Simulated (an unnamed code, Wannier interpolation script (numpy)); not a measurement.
# Strain and the Hall conductivities of FeCo, part 2 of 2

Aim: follow the Hall conductivities of FeCo as the cell is strained.

unnamed code; PBE, plane waves, spinors with spin–orbit coupling; Wannier interpolation.

So far. Step 5 (Self-consistent run, the unnamed code): The run ends ferromagnetic, in the typed pattern. Step 6 (Overlaps and projections): The run wrote the overlaps, projections and energies for the next step.

### Step 7. Interpolation on dense meshes

Level of this step: Wannier interpolation of PBE plane-wave DFT on spinors with spin-orbit coupling, norm-conserving fully relativistic potentials; rigid bands, intrinsic parts; majority spin along the axis (Wannier interpolation script (numpy)).

The script again builds its own model from the overlaps and sums it.

The input, berry.in:

```
seed = w
model = projections
fermi_energy = 18.35658
temperature = 100
threads = 2
electrons = 17
moments = 0.000 -0.000 2.770  0.000 -0.000 1.788
meshes = 15 15 15  35 35 35  55 55 55
reduce_mesh = true
outer_window = 9.15 66.21
frozen_window = 9.15 21.36
subspace_iterations = 15
spread_steps = 150
start = atomic
l_leaves_out = 2 5  # p shells of the metals
broadening = 0.2
plane = -0.5 -0.0 -0.5  1 0 0  0 0 1
plane_points = 61
node_window = 0.2
node_mesh = 14
tight_binding_limit = true
bands_file = bands.tsv
path = 0 0 0  0 0.5 0  0.5 0.5 0  0 0 0  0 0 0.5  0 0.5 0.5
check_window = 1.5
```

Run with:

```bash
python berry.py berry.in
```

Numbers of over 12 decimals in the logs are rounded to 6 here.

The log of the run:

```text
Wannier interpolation of Berry-phase quantities

 bands 88, functions 36, k-points 125 (5 5 5), neighbours 6
 states in the outer window: 63 to 71; frozen: 20 to 24
 subspace: Omega_I = 20.1511 A^2 after 15 iterations; least singular value of the projections 7.36e-02; spread descent 48 steps; share on the trial orbitals 0.9894
 total spread 32.8244 A^2
   n      centre (A)                     spread (A^2)
   1    1.4008    1.4008    1.4856     1.3212
   2    1.4008    1.4008    1.4856     1.3183
   3    1.4008    1.4008    1.4856     1.5196
   4    1.4008    1.4008    1.4856     1.5810
   5    1.4008    1.4008    1.4856     1.4918
   6    1.4008    1.4008    1.4856     1.5398
[...]
sums are averaged over 16 operations of the point group (8 with time reversal)
 Fermi level of the model for 17 electrons at 100 K: 18.3777 eV (+21 meV from the typed one)

 bands on the path within 1.5 eV of the Fermi level: miss against the run's own, r.m.s. 6.0 meV, largest 30 meV (1378 levels)
 model ready after 16 s

 anomalous Hall conductivity at the Fermi level (S/cm)
   mesh            T = 0: yz          zx          xy    |  T: yz          zx          xy       seconds   points summed
   15   15   15          0.0         0.0      -323.2  |         0.0         0.0      -355.8       4.5      3375
   35   35   35          0.0         0.0      -453.0  |         0.0         0.0      -386.2       6.4      5000
   55   55   55          0.0         0.0      -403.3  |         0.0         0.0      -429.7      22.1     15750
 mesh 15 15 15: spin Hall z:xy x:yz y:zx      -2.9     948.1     446.1; orbital    1964.6    2039.6    1948.0; Nernst   0.000   0.000   0.676
 mesh 35 35 35: spin Hall z:xy x:yz y:zx     -55.8     468.4     343.1; orbital    1938.8    2027.0    2031.6; Nernst   0.000   0.000   0.929
 mesh 55 55 55: spin Hall z:xy x:yz y:zx     -39.1     616.7     489.6; orbital    1972.8    2039.3    1973.0; Nernst   0.000   0.000   0.299
 without the off-diagonal position elements, mesh 35 35 35, at T:         0.0         0.0      -381.9
 largest part removed by the averaging on the shifted mesh 15 15 15 (noise of model and mesh): ahc 101, shc 718, ohc 262

 at the Fermi level, T = 100 K: states below 16.999, density of states 1.256 /eV a cell
 anomalous Nernst conductivity yz zx xy (A/(m K)):     0.000     0.000     0.299
 plasma energies xx yy zz (eV):    6.273    6.273    5.711
 spin moment of the model (muB):    0.000    0.000    4.610
 orbital moment about the atoms (muB):   0.0000   0.0000   0.1423
 spin Hall conductivity ((hbar/e) S/cm); rows current, columns field
   x         0.0        0.0        0.0
             0.0        0.0      616.7
             0.0     -489.6        0.0
   y         0.0        0.0     -616.7
             0.0        0.0        0.0
           489.6        0.0        0.0
   z         0.0      -39.1        0.0
            39.1        0.0        0.0
             0.0        0.0        0.0
 orbital (atom-centred) Hall conductivity ((hbar/e) S/cm); rows current, columns field
   x         0.0        0.0        0.0
             0.0        0.0     2039.3
             0.0    -1973.0        0.0
   y         0.0        0.0    -2039.3
             0.0        0.0        0.0
          1973.0        0.0        0.0
   z         0.0     1972.8        0.0
         -1972.8        0.0        0.0
             0.0        0.0        0.0
[...]
curvature map on 61 x 61 points: largest |Omega| x y z (A^2)       99.8        0.0      229.4

 touching points of neighbouring bands within 0.2 eV: 35 found (10 s; the search isn't exhaustive)
    k (fractional)              lower band  E-EF (eV)  Chern number
  -0.4784  -0.4928   0.0000       16       0.047 line or unresolved
  -0.1627  -0.4956  -0.1862       19       0.184 line or unresolved
  -0.4956  -0.1627  -0.1862       19       0.184 line or unresolved
  -0.0614   0.3112   0.0000       18       0.018 line or unresolved
   0.3112  -0.0614   0.0000       18       0.018 line or unresolved
   0.0000  -0.5000  -0.2653       19       0.144 line or unresolved
  -0.5000   0.0000  -0.2653       19       0.144 line or unresolved
   0.0551  -0.2792   0.0000       18       0.164 line or unresolved
  -0.2792   0.0551   0.0000       18       0.164 line or unresolved
  -0.0001  -0.0001  -0.3851       20       0.149 line or unresolved
   0.0811  -0.3265   0.0000       18      -0.014 line or unresolved
  -0.3265   0.0811   0.0000       18      -0.014 line or unresolved
   0.0552   0.2903   0.0000       18       0.111 line or unresolved
   0.2903   0.0552   0.0000       18       0.111 line or unresolved
   0.0001   0.0001   0.3851       20       0.149 line or unresolved
   0.0955  -0.4115   0.0000       19       0.082 line or unresolved
  -0.4115   0.0955   0.0000       19       0.082 line or unresolved
   0.4502   0.0799   0.0000       19       0.002 line or unresolved
   0.0799   0.4502   0.0000       19       0.002 line or unresolved
   0.3092   0.0603   0.0000       18       0.026 line or unresolved
   0.0603   0.3092   0.0000       18       0.026 line or unresolved
   0.0675  -0.3187   0.0000       18      -0.007 line or unresolved
  -0.3187   0.0675   0.0000       18      -0.007 line or unresolved
  -0.0767  -0.3247   0.0000       18      -0.016 line or unresolved
  -0.3247  -0.0767   0.0000       18      -0.016 line or unresolved
  -0.0690  -0.3199   0.0000       18      -0.010 line or unresolved
  -0.3199  -0.0690   0.0000       18      -0.010 line or unresolved
  -0.4665  -0.0618   0.0000       20      -0.049 line or unresolved
  -0.0618  -0.4665   0.0000       20      -0.049 line or unresolved
   0.4500  -0.0779   0.0000       19      -0.002 line or unresolved
  -0.0779   0.4500   0.0000       19      -0.002 line or unresolved
  -0.4081  -0.0986   0.0000       19       0.092 line or unresolved
  -0.0986  -0.4081   0.0000       19       0.092 line or unresolved
  -0.4536   0.0612   0.0000       20      -0.037 line or unresolved
   0.0612  -0.4536   0.0000       20      -0.037 line or unresolved

 done after 70 s
```

The job ended after 71 s (2 threads of Arm Neoverse V2, shared host; peak memory 0.57 GiB; 1.8 min of CPU time).

Counting electrons on the dense mesh moves the Fermi energy by +21 meV from the typed one; the mesh and smearing of the self-consistent run and the miss of the model all enter. All sums of the script use the moved value.

The model follows the run's bands within 1.5 eV of the Fermi energy to 6.0 meV r.m.s. and 30 meV at worst, inside the 50 and 400 meV that were set as limits.

On the meshes from coarse to fine the Hall conductivity along the spin axis at 100 K reads -356, -386 and -430 S/cm. The last step changes it by about 10 %, so the sum is not converged.

On the meshes from coarse to fine the spin Hall component z:xy at 100 K reads -3, -56 and -39 (hbar/e) S/cm. The last step changes it by about 43 %, so the sum is not converged.

### Step 8. The other members

The remaining members follow the same steps, on meshes that follow the cell. Their meshes and the values on the three meshes of the zone sum are listed; a run whose values don't stand shows the reason.

| run | SCF mesh | Wannier mesh | finest sum | net moment (μB) | Hall value where the run is magnetic, else spin Hall, on the three meshes |
| --- | --- | --- | --- | --- | --- |
| axial strain -0.020 | 7×7×8 | 5×5×5 | 55×55×55 | 4.54 | -422, -1574, -252 |
| volume strain -0.030 | 7×7×7 | 5×5×5 | 55×55×55 | 4.54 | -180, -398, 188 |
| volume strain +0.030 | 7×7×7 | 5×5×5 | 55×55×55 | 4.57 | -240, -230, -243 |

### Step 9. Side by side

| run | Hall conductivity along the spin axis (S/cm) | spin Hall conductivity ((hbar/e) S/cm) | miss along the path near the Fermi energy, r.m.s. (eV) | core-minutes |
| --- | --- | --- | --- | --- |
| unstrained | -279 | -8 | 0.00536 | 9.1 |
| axial strain +0.040 | -430 | -39 | 0.00604 | 7.4 |
| axial strain -0.020 | -252 | -3 | 0.00665 | 8.2 |
| volume strain -0.030 | 188 | 9 | 0.00819 | 7.5 |
| volume strain +0.030 | -243 | -24 | 0.00565 | 7.4 |

The runs together. Table of anomalous Hall conductivity by shift of the Fermi energy, zero at the neutral filling:

| shift of the Fermi energy (eV) | unstrained (S/cm) | axial strain +0.040 (S/cm) | axial strain -0.020 (S/cm) | volume strain -0.030 (S/cm) | volume strain +0.030 (S/cm) |
| --- | --- | --- | --- | --- | --- |
| -1.50 | 781 | 1029 | 1308 | 215 | 1238 |
| -1.40 | -28.6 | -455 | 258 | -208 | -186 |
| -1.25 | -409 | -877 | 414 | -469 | -339 |
| -1.15 | -728 | -875 | -344 | 93.6 | -461 |
| -1.00 | -402 | -677 | 252 | -612 | -92.3 |
| -0.90 | -183 | -286 | -91.8 | -509 | -168 |
| -0.80 | -9.9 | -41 | -173 | -170 | -162 |
| -0.65 | 79.8 | -185 | -60.3 | 130 | 121 |
| -0.55 | -116 | -112 | -92.3 | -180 | -117 |
| -0.40 | -131 | -160 | -93.1 | -93.6 | -118 |
| -0.30 | -122 | -105 | -185 | -149 | -99.4 |
| -0.20 | -250 | -110 | -194 | -213 | -204 |
| -0.05 | -227 | -304 | -252 | -229 | -210 |
| 0.00 | -279 | -430 | -252 | 188 | -243 |
| 0.05 | -323 | -445 | -184 | -357 | -278 |
| 0.20 | -114 | -220 | 97.5 | -127 | -31.8 |
| 0.30 | -413 | -442 | -404 | -266 | -453 |
| 0.40 | -863 | -12.4 | -536 | -943 | -735 |
| 0.55 | -712 | -414 | -421 | -588 | -908 |
| 0.65 | -440 | -274 | -733 | -291 | -267 |
| 0.80 | 685 | 903 | -447 | 342 | 505 |
| 0.90 | 789 | 743 | 266 | 751 | 527 |
| 1.00 | -638 | 1301 | 148 | -330 | 84.6 |
| 1.15 | -24.8 | 476 | -75 | 400 | 308 |
| 1.25 | 433 | 75.6 | 81.5 | 621 | 114 |
| 1.40 | -109 | 334 | -16.2 | 156 | 1.2 |
| 1.50 | -190 | 105 | -25.3 | -215 | 91.8 |

### Step 10. Summary of results

| Property | Result |
| --- | --- |
| Hall conductivity along the spin axis, unstrained | -279 S/cm, in doubt |
| Hall conductivity along the spin axis, axial strain +0.040 | -430 S/cm, in doubt |
| Hall conductivity along the spin axis, axial strain -0.020 | -252 S/cm, in doubt |
| Hall conductivity along the spin axis, volume strain -0.030 | 188 S/cm, in doubt |
| Hall conductivity along the spin axis, volume strain +0.030 | -243 S/cm |

In words: The Hall conductivity along the spin axis spans -430 to 188, but some of these values are in doubt, so no trend is shown. Atoms moved with the cell and were not relaxed. In doubt for unstrained: the Hall value (on a common mesh another Wannier model of this state gives 667 against -256 for one component) and the spin Hall value (the coarsest mesh lies far off, so two meshes alone agree; on the coarsest mesh the averaging over the point group removed a part that isn't small against it). In doubt for axial strain +0.040: the Hall value (not converged in the mesh) and the spin Hall value (not converged in the mesh; on the coarsest mesh the averaging over the point group removed a part that isn't small against it). In doubt for axial strain -0.020: the Hall value (not converged in the mesh) and the spin Hall value (not converged in the mesh; on the coarsest mesh the averaging over the point group removed a part that isn't small against it). In doubt for volume strain -0.030: the Hall value (not converged in the mesh) and the spin Hall value (its sign changes between the meshes; on the coarsest mesh the averaging over the point group removed a part that isn't small against it). In doubt for volume strain +0.030: the spin Hall value (not converged in the mesh; on the coarsest mesh the averaging over the point group removed a part that isn't small against it). The net moments of the self-consistent runs, an atom, are 2.28 μB (unstrained), 2.29 μB (axial strain +0.040), 2.27 μB (axial strain -0.020), 2.27 μB (volume strain -0.030) and 2.28 μB (volume strain +0.030). The last mesh step of the sums reaches 1321 S/cm, and differences under that aren't resolved. The key l_leaves_out is set in some of the runs alone, so the orbital Hall values in their logs rest on different operators. Some of the Wannier steps also ran the program's own minimisation, which adds to their cost and isn't used in the sums. Axial strain changes the main axis by the stated share at fixed volume. Only the intrinsic part is computed; wherever there are carriers, scattering adds side-jump and skew parts of either sign. The typed magnetic state was kept; it was not shown to be the lowest, and a real sample may order otherwise.

[Logs and program files are shortened in this print: banners, set-up blocks, solver, clock and traceback lines can be left out without a mark of their own.]

[Logs are printed without paths, hosts, clocks, repeated set-up lines and the standing remarks that a program may print on its own settings, such as how far it seeks lower states.]

[Hosts, paths, dates, database ids (printed as entryN), source tags and the programs' standing remarks are cut or masked in the printed files.]

[Where a cell is said to come from a database of computed structures, the database is the Materials Project.]

[Lattice constants of own cells that a recipe calls measured were typed without a cited source.]
